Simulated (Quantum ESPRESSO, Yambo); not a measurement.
# A GW run on BaTiO3 (P4mm) in Yambo, with inputs changed

Aim: change inputs of a GW run on BaTiO3 (P4mm) and see what moves.

Main program and level: Yambo 5.3.0; PBE and many-body steps on it, plane waves.

### 1. The structure

Symmetry: P4mm, No. 99, tetragonal system. The conventional cell has a = 3.990 Å, b = 3.990 Å, c = 4.023 Å, α = 90.00°, β = 90.00°, γ = 90.00°. Nearest to Ba lie 12 O at 2.80 to 2.87 Å. Nearest to Ti lie 6 O at 1.84 to 2.18 Å. O has 2 Ti at 1.84 to 2.18 Å and 4 Ba at 2.82 Å nearest. Nearest to O lie 2 Ti at 2.00 Å and 4 Ba at 2.80 to 2.87 Å. Farther neighbours and most contacts between anions are not listed.

As a file:

```
Ba Ti O
1.0
     3.99048    0.00000    0.00000
     0.00000    3.99048    0.00000
     0.00000    0.00000    4.02303
Ba Ti O
1 1 3
Direct
  0.00000 0.00000 0.00000
  0.50000 0.50000 0.52200
  0.50000 0.50000 0.97900
  0.50000 0.00000 0.48800
  0.00000 0.50000 0.48800
```

The cell and positions come from the Crystallography Open Database and are kept as given unless a step says otherwise. Spin-orbit coupling is left out unless a step names it.

### 2. Base

This step: Yambo 5.3.0; G0W0 on PBE, plane waves, norm-conserving pseudopotentials.

G0W0 replaces the xc potential by the self-energy, built once from these orbitals. Only a window of levels is corrected, while the sums run over the empty bands that the input names.

gw1.in

```
HF_and_locXC
gw0
dyson
ppa
em1d
rim_cut
RandQpts= 1000000
RandGvec= 1 RL
EXXRLvcs= 76 Ry
VXCRLvcs= 304 Ry
Chimod= "HARTREE"
% BndsRnXp
 1 | 139 |
%
NGsBlkXp= 12.5 Ry
% LongDrXp
 1 | 1 | 1 |
%
% GbndRnge
 1 | 139 |
%
DysSolver= "n"
ExtendOut
PPAPntXp= 27.21138 eV
% QPkrange
 18 | 18 | 19 | 22 |
 1 | 1 | 19 | 22 |
%
```

Run with:

```console
OMP_NUM_THREADS=1 mpirun -n 4 yambo -F gw1.in -J gw1 -C gw1 > gw1.log
```

The log of the run:

```text
 Yambo, version 5.3.0

 [02] CORE Variables Setup
 =========================

  [... cell, symmetries and grids as in the set-up ...]

  [02.05] Energies & Occupations
  ==============================

  [X] === General ===
  [X] Electronic Temperature                        :  0.000000  0.000000 [eV K]
  [X] Bosonic    Temperature                        :  0.000000  0.000000 [eV K]
  [X] Finite Temperature mode                       : no
  [X] El. density                                   :  0.62439E+24 [cm-3]
  [X] Fermi Level                                   :  10.49564 [eV]

  [X] === Gaps and Widths ===
  [X] Conduction Band Min                           :  1.851171 [eV]
  [X] Valence Band Max                              :  0.000000 [eV]
  [X] Filled Bands                                  :  20
  [X] Empty Bands                                   :   21  139
  [X] Direct Gap                                    :  2.221732 [eV]
  [X] Direct Gap localized at k                     :  1
  [X] Indirect Gap                                  :  1.851171 [eV]
  [X] Indirect Gap between kpts                     :  18   1
  [X] Last valence band width                       :  0.967689 [eV]
  [X] 1st conduction band width                     :  2.396446 [eV]

 [03] Transferred momenta grid and indexing
 ==========================================

 IBZ Q-points                                      :  18
 BZ  Q-points                                      :   64

 K/Q-points units:
 rlu = crystal or reduced units; cc = cartesian coordinates; iku = interal k-units

 Q [ 1]         [rlu]:  0.000000  0.000000  0.000000
 Q [ 2]         [rlu]:  0.000000  0.000000  0.250000
 Q [ 3]         [rlu]:  0.000000  0.000000 -0.500000
 Q [ 4]         [rlu]:  0.000000  0.250000  0.000000
 Q [ 5]         [rlu]:  0.000000  0.250000  0.250000
 Q [ 6]         [rlu]:  0.000000  0.250000 -0.500000
 Q [ 7]         [rlu]:  0.000000 -0.500000  0.000000
 Q [ 8]         [rlu]:  0.000000 -0.500000  0.250000
 Q [ 9]         [rlu]:  0.000000 -0.500000 -0.500000
 Q [10]         [rlu]:  0.250000  0.250000  0.000000
     [... 6 further rows ...]
 Q [17]         [rlu]: -0.500000 -0.500000  0.250000
 Q [18]         [rlu]: -0.500000 -0.500000 -0.500000

 [04] Coloumb potential Random Integration (RIM)
 ===============================================

  [04.01] RIM initialization
  ==========================

  * Diagonal components only detected *

  8 x (sBL volume)        :  0.071722 [a.u.]
  sBZ random points       :  1000000
  Points outside the sBZ  :   7992674
  RL volume               :  0.573772 [a.u.]
  Integrated volume       :  0.574298 [a.u.]

  [04.02] RIM integrals
  =====================

  Gamma point sphere radius             :  0.075365 [a.u.]
  Points outside the sphere             :   799811
  [Int_sBZ(q=0) 1/q^2]*(Vol_sBZ)^(-1/3) =:  7.678270
                                 should be <:  7.795600

  Summary of Coulomb integrals for non-metallic bands |Q|[au] RIM/Bare

  Q [1] 0.100000E-4 0.984949 * Q [2] 0.206618 1.046119
  Q [4] 0.208303 1.052505 * Q [5] 0.293396 1.049018
  Q [10] 0.294585 1.050977 * Q [11] 0.359821 1.035731
  Q [3] 0.413236 1.019402 * Q [7] 0.416606 1.019496
  Q [6] 0.462768 1.018035 * Q [8] 0.465029 1.017337
  Q [13] 0.465780 1.017829 * Q [12] 0.507488 1.016008
  Q [14] 0.509551 1.015385 * Q [9] 0.586792 1.011894
  Q [16] 0.589170 1.011790 * Q [15] 0.622667 1.010825
  Q [17] 0.624350 1.010447 * Q [18] 0.719643 1.008389

 [05] Dipoles
 ============

  [05.01] Setup: observables and procedures
  =========================================

  [WARNING] [x,Vnl] slows the Dipoles computation. To neglect it rename the ns.kb_pp file

 [06] Dynamic Dielectric Matrix (PPA)
 ====================================

 [WR./gw1//ndb.pp]---------------------------------------------------------------
  Brillouin Zone Q/K grids (IBZ/BZ)                :   18   64   18   64
  RL vectors                                       :   5983 [WF]
  Coulomb cutoff potential                         : none
[...]
X matrix size                                    :  313
  X band range                                     :    1  139
  X e/h energy range                               : -1.000000 -1.000000 [eV]
  X Time ordering                                  : R
  X Hxc Kernel                                     : HARTREE
  X Drude frequency                                :  0.000000  0.000000
  X poles                                          :  100.0000 [o/o]
  RL vectors in the sum                            :   5983
  [r,Vnl] included                                 : yes
  Field direction                                  :  0.577350E-5  0.577350E-5  0.577350E-5
  BZ energy Double Grid                            : no
  BZ energy DbGd points                            : 0
  BZ Q point size factor                           : -1.000000
  X Optical Averaged directions                    : none

 [07] Local Exchange-Correlation + Non-Local Fock
 ================================================

 [VXC] Plane waves :   38715
 [EXS] Plane waves :   4897

 QP @ state[ 1 ] K range:  1  1
 QP @ state[ 1 ] b range:  19  22
 QP @ state[ 2 ] K range:  18  18
 QP @ state[ 2 ] b range:  19  22

 [xc] Functional : Perdew, Burke & Ernzerhof(X)+Perdew, Burke & Ernzerhof(C)
 [xc] LIBXC used to calculate xc functional
  PP Number of Atomic Species                      :  3
  NLCC RL compoments                               :   38715
  PP Number of Atomic Species                      :  3
  NLCC RL compoments                               :   38715

 [xc] E_xc :  -21.67922 [Ha]
      E_xc :  -43.35844 [Ry]

  Local XC kind (lXC) : Perdew, Burke & Ernzerhof(X)+Perdew, Burke & Ernzerhof(C)
  Non-Local XC kind (nlXC) : Hartree-Fock

  Corrections @ K [1] :  [eV]
 <19|nlXC|19> = -24.43203  0.28826E-17 <19|lXC|19> = -20.00498  0.18882E-15
 <20|nlXC|20> = -24.43194  0.16872E-17 <20|lXC|20> = -20.00498  0.000000
 <21|nlXC|21> = -11.39897 -0.43573E-17 <21|lXC|21> = -18.77475  0.000000
 <22|nlXC|22> = -12.09059 -0.35782E-17 <22|lXC|22> = -19.06032 -0.94408E-16

  Corrections @ K [18] :  [eV]
 <19|nlXC|19> = -24.90329 -0.76263E-17 <19|lXC|19> = -19.96286  0.23012E-15
 <20|nlXC|20> = -24.96123  0.17645E-17 <20|lXC|20> = -20.00654 -0.18882E-15
 <21|nlXC|21> = -13.09652 -0.56800E-18 <21|lXC|21> = -21.85265 -0.18882E-15
 <22|nlXC|22> = -13.21928 -0.12515E-18 <22|lXC|22> = -21.85358  0.18882E-15

  [07.01] Hartree-Fock occupations report
  =======================================

  [Hartree-Fock] === General ===
  [Hartree-Fock] Electronic Temperature             :  0.000000  0.000000 [eV K]
  [Hartree-Fock] Bosonic    Temperature             :  0.000000  0.000000 [eV K]
  [Hartree-Fock] Finite Temperature mode            : no
  [Hartree-Fock] El. density                        :  0.62439E+24 [cm-3]
  [Hartree-Fock] Fermi Level                        :  10.49564 [eV]

  [Hartree-Fock] === Gaps and Widths ===
  [Hartree-Fock] Conduction Band Min                :  1.925171 [eV]
  [Hartree-Fock] Valence Band Max                   : -0.036277 [eV]
  [Hartree-Fock] Filled Bands                       :  20
  [Hartree-Fock] Empty Bands                        :   21  139
  [Hartree-Fock] Direct Gap                         :  2.473257 [eV]
  [Hartree-Fock] Direct Gap localized at k          :  2
  [Hartree-Fock] Indirect Gap                       :  1.961449 [eV]
  [Hartree-Fock] Indirect Gap between kpts          :  17   2
  [Hartree-Fock] Last valence band width            :  4.918408 [eV]
  [Hartree-Fock] 1st conduction band width          :  11.07858 [eV]

 [08] Dyson equation: Newton solver
 ==================================

  [08.01] G0W0 (W PPA)
  ====================

  [  GW  ] Bands range     :    1  139
  [GW/PPA] G damping       :  0.100000 [eV]

  QP @ state[ 1 ] K range:  1  1
  QP @ state[ 1 ] b range:  19  22
  QP @ state[ 2 ] K range:  18  18
  QP @ state[ 2 ] b range:  19  22

   Sc/G bands                                       :    1  139
   Sc/G damping                                     :  0.100000 ev
   Sc bands terminator                              : no
   Sx RL components                                 :   4897

   QP @ state[ 1 ] K range                          :  1  1
   QP @ state[ 1 ] b range                          :  19  22
   QP @ state[ 2 ] K range                          :  18  18
   QP @ state[ 2 ] b range                          :  19  22
   GF energies kind                                 : Perdew, Burke & Ernzerhof(X)+Perdew, Burke & Ernzerhof(C)
   GF WF`s kind                                     : Perdew, Burke & Ernzerhof(X)+Perdew, Burke & Ernzerhof(C)
   Xs energies kind                                 : Perdew, Burke & Ernzerhof(X)+Perdew, Burke & Ernzerhof(C)
   Xs WF`s kind                                     : Perdew, Burke & Ernzerhof(X)+Perdew, Burke & Ernzerhof(C)

 [11] Game Over & Game summary
```

Wall time 8.1 min (4 MPI ranks of Arm Neoverse V1, shared host); peak memory 2.2 GiB; 32 min of CPU time.

Numbers from this step:

```
G0W0 gap on the points computed              : 3.335 eV
starting gap on the mesh                     : 1.851 eV
k of the valence top                         : -0.5, -0.5, -0.5
k of the conduction bottom                   : 0, 0, 0
least direct G0W0 gap on the computed points : 3.720 eV
Z at the valence top                         : 0.7629
Z at the conduction bottom                   : 0.7781
```

The gap on the mesh goes from 1.85 eV to 3.33 eV, a correction of +1.48 eV.

### 3. Pole fitted at another frequency

gw2.in, as its differences from gw1.in of step 2:

```diff
@@ -23,3 +23,3 @@
 ExtendOut
-PPAPntXp= 27.21138 eV
+PPAPntXp= 5 eV
 % QPkrange
```

Run with:

```console
OMP_NUM_THREADS=1 mpirun -n 4 yambo -F gw2.in -J gw2 -C gw2 > gw2.log
```

The log of the run:

```text
 Yambo, version 5.3.0

 [02] CORE Variables Setup
 =========================

  [... cell, symmetries and grids as in the set-up ...]

  [02.05] Energies & Occupations
  ==============================

  [X] === General ===
  [X] Electronic Temperature                        :  0.000000  0.000000 [eV K]
  [X] Bosonic    Temperature                        :  0.000000  0.000000 [eV K]
  [X] Finite Temperature mode                       : no
  [X] El. density                                   :  0.62439E+24 [cm-3]
  [X] Fermi Level                                   :  10.49564 [eV]

  [X] === Gaps and Widths ===
  [X] Conduction Band Min                           :  1.851171 [eV]
  [X] Valence Band Max                              :  0.000000 [eV]
  [X] Filled Bands                                  :  20
  [X] Empty Bands                                   :   21  139
  [X] Direct Gap                                    :  2.221732 [eV]
  [X] Direct Gap localized at k                     :  1
  [X] Indirect Gap                                  :  1.851171 [eV]
  [X] Indirect Gap between kpts                     :  18   1
  [X] Last valence band width                       :  0.967689 [eV]
  [X] 1st conduction band width                     :  2.396446 [eV]

 [03] Transferred momenta grid and indexing
 ==========================================

 IBZ Q-points                                      :  18
 BZ  Q-points                                      :   64

 K/Q-points units:
 rlu = crystal or reduced units; cc = cartesian coordinates; iku = interal k-units

 Q [ 1]         [rlu]:  0.000000  0.000000  0.000000
 Q [ 2]         [rlu]:  0.000000  0.000000  0.250000
 Q [ 3]         [rlu]:  0.000000  0.000000 -0.500000
[...]
[Hartree-Fock] El. density                        :  0.62439E+24 [cm-3]
  [Hartree-Fock] Fermi Level                        :  10.49564 [eV]

  [Hartree-Fock] === Gaps and Widths ===
  [Hartree-Fock] Conduction Band Min                :  1.925171 [eV]
  [Hartree-Fock] Valence Band Max                   : -0.036277 [eV]
  [Hartree-Fock] Filled Bands                       :  20
  [Hartree-Fock] Empty Bands                        :   21  139
  [Hartree-Fock] Direct Gap                         :  2.473257 [eV]
  [Hartree-Fock] Direct Gap localized at k          :  2
  [Hartree-Fock] Indirect Gap                       :  1.961449 [eV]
  [Hartree-Fock] Indirect Gap between kpts          :  17   2
  [Hartree-Fock] Last valence band width            :  4.918408 [eV]
  [Hartree-Fock] 1st conduction band width          :  11.07858 [eV]

 [08] Dyson equation: Newton solver
 ==================================

  [08.01] G0W0 (W PPA)
  ====================

  [  GW  ] Bands range     :    1  139
  [GW/PPA] G damping       :  0.100000 [eV]

  QP @ state[ 1 ] K range:  1  1
  QP @ state[ 1 ] b range:  19  22
  QP @ state[ 2 ] K range:  18  18
  QP @ state[ 2 ] b range:  19  22

   Sc/G bands                                       :    1  139
   Sc/G damping                                     :  0.100000 ev
   Sc bands terminator                              : no
   Sx RL components                                 :   4897

   QP @ state[ 1 ] K range                          :  1  1
   QP @ state[ 1 ] b range                          :  19  22
   QP @ state[ 2 ] K range                          :  18  18
   QP @ state[ 2 ] b range                          :  19  22
   GF energies kind                                 : Perdew, Burke & Ernzerhof(X)+Perdew, Burke & Ernzerhof(C)
   GF WF`s kind                                     : Perdew, Burke & Ernzerhof(X)+Perdew, Burke & Ernzerhof(C)
   Xs energies kind                                 : Perdew, Burke & Ernzerhof(X)+Perdew, Burke & Ernzerhof(C)
   Xs WF`s kind                                     : Perdew, Burke & Ernzerhof(X)+Perdew, Burke & Ernzerhof(C)

 [11] Game Over & Game summary
```

Elapsed: 8 min, on 4 MPI ranks; peak memory 2.1 GiB.

This step gave:

* G0W0 gap on the points computed: 3.230 eV
* starting gap on the mesh: 1.851 eV
* k of the valence top: -0.5, -0.5, -0.5
* k of the conduction bottom: 0, 0, 0
* least direct G0W0 gap on the computed points: 3.603 eV
* Z at the valence top: 0.6959
* Z at the conduction bottom: 0.7167

Against G0W0 in Yambo (4×4×4 mesh, 139 bands, screening to 170.1 eV, Godby-Needs plasmon pole), the gap moves by −0.104 eV.

### 4. Field direction

gw3.in, as its differences from gw2.in of step 3:

```diff
@@ -16,3 +16,3 @@
 % LongDrXp
- 1 | 1 | 1 |
+ 0 | 0 | 1 |
 %
@@ -23,3 +23,3 @@
 ExtendOut
-PPAPntXp= 5 eV
+PPAPntXp= 27.21138 eV
 % QPkrange
```

Run with:

```console
OMP_NUM_THREADS=1 mpirun -n 4 yambo -F gw3.in -J gw3 -C gw3 > gw3.log
```

The log of the run:

```text
 Yambo, version 5.3.0

 [02] CORE Variables Setup
 =========================

  [... cell, symmetries and grids as in the set-up ...]

  [02.05] Energies & Occupations
  ==============================

  [X] === General ===
  [X] Electronic Temperature                        :  0.000000  0.000000 [eV K]
  [X] Bosonic    Temperature                        :  0.000000  0.000000 [eV K]
  [X] Finite Temperature mode                       : no
  [X] El. density                                   :  0.62439E+24 [cm-3]
[...]
QP @ state[ 1 ] b range                          :  19  22
   QP @ state[ 2 ] K range                          :  18  18
   QP @ state[ 2 ] b range                          :  19  22
   GF energies kind                                 : Perdew, Burke & Ernzerhof(X)+Perdew, Burke & Ernzerhof(C)
   GF WF`s kind                                     : Perdew, Burke & Ernzerhof(X)+Perdew, Burke & Ernzerhof(C)
   Xs energies kind                                 : Perdew, Burke & Ernzerhof(X)+Perdew, Burke & Ernzerhof(C)
   Xs WF`s kind                                     : Perdew, Burke & Ernzerhof(X)+Perdew, Burke & Ernzerhof(C)

 [11] Game Over & Game summary
```

It took 8 min on 4 MPI ranks; peak memory 2.2 GiB.

Numbers from this step:

```
G0W0 gap on the points computed              : 3.357 eV
starting gap on the mesh                     : 1.851 eV
k of the valence top                         : -0.5, -0.5, -0.5
k of the conduction bottom                   : 0, 0, 0
least direct G0W0 gap on the computed points : 3.742 eV
```

Against G0W0 in Yambo (4×4×4 mesh, 139 bands, screening to 170.1 eV, Godby-Needs plasmon pole), the gap moves by +0.022 eV.

[end of part 1 of 2]

[Paths, hosts, dates, memory and timing lines, banners, echoed tables and standing remarks are left out of the program output.]

[Logs are printed without paths, hosts, clocks, repeated set-up lines and the standing remarks that a program may print on its own settings, such as how far it seeks lower states.]

[Runs of the session that timed out or met a known fault of the program may be left out.]

[Hosts, paths, dates, database ids (printed as entryN), source tags and the programs' standing remarks are cut or masked in the printed files.]

[This study's Quantum ESPRESSO runs used version 7.5.]
